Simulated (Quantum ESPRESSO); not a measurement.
# Monolayer T-HfS2, strain -3 %: surface electronic structure

Wanted: the bands by layer, the work function or ionisation potential, and valence spectra of monolayer T-HfS2, strain -3 %. Spin–orbit coupling is left out of the bands unless a step names it.

Calculated with Quantum ESPRESSO 7.5; DFT, PBEsol, plane waves, ultrasoft GBRV pseudopotentials, scalar-relativistic.

This is a report of a sequence of runs, with most program output left out.

### 1. The starting structure

It takes space group P-3m1 (No. 164, trigonal). The conventional cell has a = 3.640 Å, b = 3.640 Å, c = 6.056 Å, α = 90.00°, β = 90.00°, γ = 120.00°. Nearest to Hf lie 6 S at 2.54 Å. Nearest to S lie 3 Hf at 2.54 Å. Farther neighbours and most contacts between anions are not listed.

As a file:

```cif
data_structure
_symmetry_space_group_name_H-M 'P 1'
_symmetry_Int_Tables_number 1
_cell_length_a 3.6397
_cell_length_b 3.6397
_cell_length_c 6.0556
_cell_angle_alpha 90.000
_cell_angle_beta 90.000
_cell_angle_gamma 120.000
_cell_volume 69.47
loop_
_atom_site_label
_atom_site_type_symbol
_atom_site_fract_x
_atom_site_fract_y
_atom_site_fract_z
_atom_site_occupancy
Hf1 Hf 0.00000 0.00000 0.00000 1
S2 S 0.33333 0.66667 0.23605 1
S3 S 0.66667 0.33333 0.76395 1
```

### 2. The crystal that the slab is cut from

The crystal itself, as given and without relaxation, is the reference for what the surface changes.

Input file scf.in:

```
&control
  calculation = 'scf'
  prefix = 'pes'
  outdir = './tmp'
  pseudo_dir = './pp'
  tprnfor = .true.
  tstress = .true.
/
&system
  ibrav = 0
  nat = 3
  ntyp = 2
  ecutwfc = 40.0
  ecutrho = 200.0
  occupations = 'smearing'
  nbnd = 16
  smearing = 'fd'
  degauss = 0.00147
/
&electrons
  conv_thr = 1.8e-08
  mixing_beta = 0.5
  electron_maxstep = 120
/
ATOMIC_SPECIES
Hf 178.4900 hf_pbesol_v1.uspp.F.UPF
S 32.0600 s_pbesol_v1.4.uspp.F.UPF
CELL_PARAMETERS angstrom
 3.639664180 0.000000000 0.000000000
 -1.819832090 3.152041641 0.000000000
 0.000000000 0.000000000 6.055562470
ATOMIC_POSITIONS crystal
Hf 0.000000000 0.000000000 0.000000000
S 0.333333333 0.666666667 0.236047950
S 0.666666667 0.333333333 0.763952050
K_POINTS automatic
6 6 4 0 0 0
```

Command:

```
OMP_NUM_THREADS=1 mpirun -n 4 pw.x -nk 4 -in scf.in > scf.out
```

The job ended after 10 s (4 MPI ranks of Arm Neoverse N1, shared host; 41 s of CPU time).

A gap read on the k-mesh alone can miss the band edges.

Numbers from this step:

```
free energy       : -2815.1202 eV
Fermi energy      : 7.218 eV
pressure          : -1.815 GPa
gap on the k-mesh : 1.155 eV
```

At this level the gap is 1.15 eV on the k-mesh of the self-consistent run, which can miss the band edges.

### 3. Relaxation

System of this step: HfS2. The cell holds 3 atoms: 2 S and 1 Hf. Cell: a = 3.530 Å, b = 3.530 Å, c = 17.859 Å, α = 90.0°, β = 90.0°, γ = 120.0°. It derives from HfS2. How the cell was made: sheets cut from a layered crystal; 1 sheet; biaxial strain (%): -3. Regions: L1, 1 atom (1 S); L2, 1 atom (1 Hf); L3, 1 atom (1 S). Vacuum lies along c.

Levels and vacuum steps follow bond lengths, so the atoms are relaxed first. A dispersion term is on.

Input file relax.in:

```
&control
  calculation = 'relax'
  prefix = 'pes'
  outdir = './tmp'
  pseudo_dir = './pp'
  tprnfor = .true.
  nstep = 45
  forc_conv_thr = 0.00117
/
&system
  ibrav = 0
  nat = 3
  ntyp = 2
  ecutwfc = 40.0
  ecutrho = 200.0
  occupations = 'smearing'
  nbnd = 20
  smearing = 'fd'
  degauss = 0.00147
  vdw_corr = 'dft-d3'
  dftd3_version = 4
/
&electrons
  conv_thr = 1.8e-08
  mixing_beta = 0.3
  electron_maxstep = 120
  mixing_mode = 'local-TF'
/
&ions
/
ATOMIC_SPECIES
S 32.0600 s_pbesol_v1.4.uspp.F.UPF
Hf 178.4900 hf_pbesol_v1.uspp.F.UPF
CELL_PARAMETERS angstrom
 3.530474255 0.000000000 0.000000000
 -1.765237127 3.057480392 0.000000000
 0.000000000 0.000000000 17.858806214
ATOMIC_POSITIONS crystal
S 0.333333333 0.666666667 0.580039119
Hf 0.000000000 0.000000000 0.500000000
S 0.666666667 0.333333333 0.419960881
K_POINTS automatic
6 6 1 0 0 0
```

Command:

```
OMP_NUM_THREADS=1 mpirun -n 4 pw.x -nk 4 -in relax.in > relax.out
```

Wall time 1.7 min (4 MPI ranks); 6.7 min of CPU time.

Step by step:

```csv
step,energy less that of the first step (eV),largest force (eV/Å)
1,0.0000,0.5453
2,-0.0105,0.3918
3,-0.0181,0.2258
4,-0.0220,0.0035
5,-0.0220,0.0002
```

The atoms that moved most (Å):

```csv
atom,dx,dy,dz,length
S3,0.000,0.000,-0.041,0.041
S1,0.000,0.000,0.041,0.041
```

Final coordinates:

```
CELL_PARAMETERS angstrom
3.53047 0.00000 0.00000
-1.76524 3.05748 0.00000
0.00000 0.00000 17.85880
ATOMIC_POSITIONS crystal
S 0.33333 0.66667 0.58231
Hf 0.00000 0.00000 0.50000
S 0.66667 0.33333 0.41769
```

Numbers from this step:

| Quantity | Value |
| --- | --- |
| free energy | -2815.6490 eV |
| Fermi energy | -1.062 eV |
| gap on the k-mesh | 0.8953 eV |

The relaxation ends 7.3 meV an atom lower, with a largest force of 1.8e-4 eV/Å.

### 4. Self-consistent run

The self-consistent run comes first.

Input file scf.in:

```
&control
  calculation = 'scf'
  prefix = 'pes'
  outdir = './tmp'
  pseudo_dir = './pp'
  tprnfor = .true.
/
&system
  ibrav = 0
  nat = 3
  ntyp = 2
  ecutwfc = 40.0
  ecutrho = 200.0
  occupations = 'smearing'
  nbnd = 20
  smearing = 'fd'
  degauss = 0.00147
/
&electrons
  conv_thr = 1.8e-08
  mixing_beta = 0.3
  electron_maxstep = 120
  mixing_mode = 'local-TF'
/
ATOMIC_SPECIES
S 32.0600 s_pbesol_v1.4.uspp.F.UPF
Hf 178.4900 hf_pbesol_v1.uspp.F.UPF
CELL_PARAMETERS angstrom
 3.530474010 0.000000000 0.000000000
 -1.765237000 3.057478750 0.000000000
 0.000000000 0.000000000 17.858803920
ATOMIC_POSITIONS crystal
S 0.333333330 0.666666670 0.582314310
Hf 0.000000000 0.000000000 0.500000000
S 0.666666670 0.333333330 0.417685690
K_POINTS automatic
12 12 1 0 0 0
```

Command:

```
OMP_NUM_THREADS=1 mpirun -n 4 pw.x -nk 4 -in scf.in > scf.out
```

It took 50 s on 4 MPI ranks.

This step gave:

```
free energy       : -2815.0868 eV
Fermi energy      : -1.059 eV
gap on the k-mesh : 0.9055 eV
```

### 5. Planar potential and vacuum level

pp.x writes the bare plus Hartree potential and average.x takes its planar mean, whose flat part in the vacuum is the vacuum level.

Input file pp.in:

```
&inputpp
  prefix = 'pes'
  outdir = './tmp'
  filplot = 'v.dat'
  plot_num = 11
/
```

Input file average.in:

```
1
v.dat
1.0
400
3
3.779
```

Command:

```
OMP_NUM_THREADS=1 pp.x -in pp.in > pp.out
OMP_NUM_THREADS=1 average.x < average.in > average.out
```

The job ended after 3.1 s (1 MPI rank).

Numbers from this step:

| Property | Result |
| --- | --- |
| ionisation potential, upper face | 6.176 eV |
| upper vacuum level less the lowest empty level (Kohn–Sham affinity) | 5.271 eV |
| ionisation potential, lower face | 6.176 eV |

From the valence-band maximum. Planar mean, electrostatic potential against z:

```csv
z (Å),"planar mean, electrostatic potential (eV)"
0.0,6.18
0.5,6.18
1.0,6.18
1.5,6.18
2.0,6.18
2.5,6.18
3.0,6.18
3.5,6.18
4.0,6.18
4.5,6.17
5.0,6.16
5.5,6.09
6.0,5.77
6.5,4.17
7.0,-2.93
7.5,-10.2
8.0,-6.30
8.5,-5.71
9.0,-5.26
9.5,-5.55
10.0,-7.70
10.5,-9.39
11.0,0.0139
11.5,4.90
12.0,5.92
12.5,6.12
13.0,6.16
13.5,6.17
14.0,6.18
14.5,6.18
15.0,6.18
15.5,6.18
16.0,6.18
16.5,6.18
17.0,6.18
17.5,6.18
```

### 6. Bands by layer

The bands are solved at chosen points on the fixed potential, and their plane-wave coefficients give each state's share by layer.

Input file bands.in:

```
&control
  calculation = 'bands'
  prefix = 'pes'
  outdir = './tmp'
  pseudo_dir = './pp'
  verbosity = 'high'
/
&system
  ibrav = 0
  nat = 3
  ntyp = 2
  ecutwfc = 40.0
  ecutrho = 200.0
  occupations = 'smearing'
  nbnd = 20
  smearing = 'fd'
  degauss = 0.00147
/
&electrons
  conv_thr = 1.8e-08
  mixing_beta = 0.3
  electron_maxstep = 120
  mixing_mode = 'local-TF'
  diago_full_acc = .true.
/
ATOMIC_SPECIES
S 32.0600 s_pbesol_v1.4.uspp.F.UPF
Hf 178.4900 hf_pbesol_v1.uspp.F.UPF
CELL_PARAMETERS angstrom
 3.530474010 0.000000000 0.000000000
 -1.765237000 3.057478750 0.000000000
 0.000000000 0.000000000 17.858803920
ATOMIC_POSITIONS crystal
S 0.333333330 0.666666670 0.582314310
Hf 0.000000000 0.000000000 0.500000000
S 0.666666670 0.333333330 0.417685690
K_POINTS crystal
48
 0.33333333 0.33333333 0.00000000 1
 0.31666667 0.31666667 0.00000000 1
 0.30000000 0.30000000 0.00000000 1
 0.28333333 0.28333333 0.00000000 1
 0.26666667 0.26666667 0.00000000 1
 0.25000000 0.25000000 0.00000000 1
 ! [... 40 more points ...]
 0.36666667 0.26666667 0.00000000 1
 0.35000000 0.30000000 0.00000000 1
```

Command:

```
OMP_NUM_THREADS=1 mpirun -n 4 pw.x -nk 4 -in bands.in > bands.out
```

Run time: 48 s. Hardware: 4 MPI ranks.

A(k,E), total over k along the path and E. Zero: valence-band maximum.

Ten even steps from '0' (0.0 eV⁻¹) to '9' (3.7 eV⁻¹), each cell a mean:
```
000134475695458644300000000000
003444300000000000002788873000
540000131000000001597200015775
443100003400000257300000000013
445675421134446630000000000044
000013568889997300000000002300
000000000000000144210000042000
000000000000000000134434400000
000000000000100000000000000000
000000000037885200000000000000
000002445891007788621000000000
001431143314441300168877642000
864114443000000041000011145468
467885334435753447645888879774
014344431354245411343123211310
884336873100000035444432344478
444442013331013343341000000045
000000000012431000003410024400
000000000000000000000034320000
000000000000000000000000000000
000000000000000000000000000000
000000000000000000000000000000
```
Columns: k along the path (Å⁻¹) from 0 to 2.81; rows upwards: E (eV) from -7.24 to 5.18.

A(k,E), top over k along the path and E. Zero: valence-band maximum.

Ten even steps from '_' (0.00 eV⁻¹) to '@' (1.15 eV⁻¹), each cell a mean:
```
______..::::--++====##------**==----::______________________
__________....____________________________....____..________
::..__________..____________________::--::__________..::::::
..::..__________..::__________..----..____________________..
....::--==--::..____::--::--==--..______________________....
__________..::--====--::::--::..____________________....____
________________________________::::..____________::..______
______________________________________::::::::::::__________
________________________..__________________________________
____________________--%%@@@@++::____________________________
__________::====++##@@..____####%%%%**::..__....____________
____::++==....==----..======..--____..**%%%%####**==::______
%%##==....======--______________==..________......==++==**%%
==**######==--::::::::--==--::::--**++--==**######**%%##**==
__..==----====::__::--::..::----..__--==::....::::....--..__
##**--::--++##++::______________::------==----::--======**##
==--====--::__..::::::..____::------::--..______________--==
______________________::--::..__________::--..____::----____
____________________________________________::----..________
____________________________________________________________
____________________________________________________________
____________________________________________________________
```
Columns: k along the path (Å⁻¹) from 0 to 2.81; rows upwards: E (eV) from -7.24 to 5.18.

A(k,E), middle over k along the path and E. Zero: valence-band maximum.

Ten even steps from '_' (0.00 eV⁻¹) to '@' (2.35 eV⁻¹), each cell a mean:
```
______....::::--::::::______..::::::..______________________
____--==++==--__________________________::##@@@@@@%%==______
====________..::____________________--%%**::______..++##**==
----::__________..::__________..--++::__________________..--
------====--::....__........::==::______________________----
________..::--==++++++**####++::____________________..::____
______________________________..::::..____________::..______
______________________________________..::::..::::__________
____________________________________________________________
____________________________________________________________
________________......______..........______________________
______..______________......__________..............________
::....______....____________________________________......::
..::::::::....__......::--::......::......::::::::::::::::..
________......____..::::..::::::______....____________..____
::::......::==--..______________..::::......________......::
..........______..::::______..::::::....________________....
______________________..::..____________....________....____
____________________________________________......__________
____________________________________________________________
____________________________________________________________
____________________________________________________________
```
Columns: k along the path (Å⁻¹) from 0 to 2.81; rows upwards: E (eV) from -7.24 to 5.18.

Peaks of A(k,E) at the labelled points: for each region the eleven nearest the zero at most, each over 6 % of that point's highest, and the highest may be left out; weight and spread sum the levels within three half widths or 0.3 eV, so near peaks share levels. Peaks of the spectral function, the first 40 of 63 rows:

```csv
point,weight on,E (eV),A (1/eV),weight near the peak,rms spread of levels (eV)
K,total,-4.01,6.831,3,0.116
K,total,-3.77,12.6,3,0.116
K,total,-2.13,13.97,3,0.048
K,total,-2.05,9.018,3,0.048
K,total,2.87,6.429,1,0
K,total,3.55,12.77,2,0
K,top,-4.01,2.02,0.833,0.117
K,top,-3.77,3.382,0.833,0.117
K,top,-2.13,3.981,0.929,0.05
K,top,-2.05,3.073,0.929,0.05
K,top,2.87,0.564,0.087,0
K,top,3.55,1.88,0.295,0
K,middle,-4.01,0.982,0.513,0.109
K,middle,-3.77,2.337,0.513,0.109
K,middle,-2.13,3.473,0.595,0.03
K,middle,2.87,3.544,0.552,0
K,middle,3.55,6.568,1.028,0
Γ,total,-4.51,6.225,1,0
Γ,total,-2.69,12.72,2,0
Γ,total,-1.21,6.402,1,0
Γ,total,0.01,12.62,2,0
Γ,total,1.97,12.46,2,0
Γ,total,2.55,6.382,1,0
Γ,total,4.91,6.419,1,0
Γ,top,-4.51,1.555,0.25,0
Γ,top,-2.69,2.483,0.39,0
Γ,top,-1.21,1.827,0.286,0
Γ,top,0.01,4.586,0.728,0
Γ,top,1.97,1.066,0.169,0
Γ,top,2.55,1.479,0.234,0
Γ,top,4.91,1.479,0.23,0
Γ,middle,-4.51,2.349,0.378,0
Γ,middle,-2.69,4.156,0.654,0
Γ,middle,-1.21,0.956,0.149,0
Γ,middle,0.01,0.577,0.09,0
Γ,middle,1.97,6.484,1.044,0
Γ,middle,2.55,1.475,0.227,0
M,total,-5.15,6.326,1,0
M,total,-3.33,6.434,1,0
M,total,-2.65,8.092,2,0.043
```

States with weight above 0.08 nearest the zero at K of the zone, within the window kept, -5.2 to 5.3 eV (levels that the program groups as degenerate share a row):

```csv
E (eV),"weight, total","weight, top","weight, middle"
-4.01,1.00,0.30,0.14
-3.77,2.00,0.54,0.37
-2.14,2.00,0.55,0.54
-2.04,1.00,0.38,0.06
2.87,1.00,0.09,0.55
3.55,2.00,0.29,1.03
```

States with weight above 0.08 nearest the zero at Γ of the zone, within the window kept, -5.2 to 5.3 eV (levels that the program groups as degenerate share a row):

```csv
E (eV),"weight, total","weight, top","weight, middle"
-4.52,1.00,0.25,0.38
-2.69,2.00,0.39,0.65
-1.21,1.00,0.29,0.15
0.00,2.00,0.73,0.09
1.97,2.00,0.17,1.04
2.55,1.00,0.23,0.23
4.90,1.00,0.23,0.03
```

States with weight above 0.08 nearest the zero at M of the zone, within the window kept, -5.2 to 5.3 eV (levels that the program groups as degenerate share a row):

```csv
E (eV),"weight, total","weight, top","weight, middle"
-5.16,1.00,0.26,0.23
-3.34,1.00,0.33,0.13
-2.67,1.00,0.27,0.28
-2.58,1.00,0.26,0.16
-1.53,1.00,0.30,0.20
-1.08,1.00,0.34,0.10
0.91,1.00,0.20,0.31
4.36,1.00,0.02,0.81
4.55,1.00,0.04,0.70
```

### 7. Outcome

```
ionisation potential          : 6.18 eV
electron affinity (Kohn–Sham) : 5.27 eV
```

What this shows: The valence top of monolayer T-HfS2, strain -3 % lies 6.18 eV below the vacuum and the lowest empty level 5.27 eV. The gap on the path is indirect, from Γ to M. The structure comes from a computed Materials Project entry, not from a measurement. The strain counts from the parent's lattice, not from this functional's own. Spin–orbit coupling is left out, which matters for the heavy atoms here. The affinity uses the Kohn–Sham gap, which is too small, so the true affinity is lower and the true ionisation potential usually higher.

[Logs are printed without paths, hosts, clocks, repeated set-up lines and the standing remarks that a program may print on its own settings, such as how far it seeks lower states.]

[Hosts, paths, dates, database ids (printed as entryN), source tags and the programs' standing remarks are cut or masked in the printed files.]

[Maps of the electrostatic potential energy from the unnamed code leave out the sawtooth potential of an applied field or a dipole correction, so their vacuum need not be flat; work functions include it.]
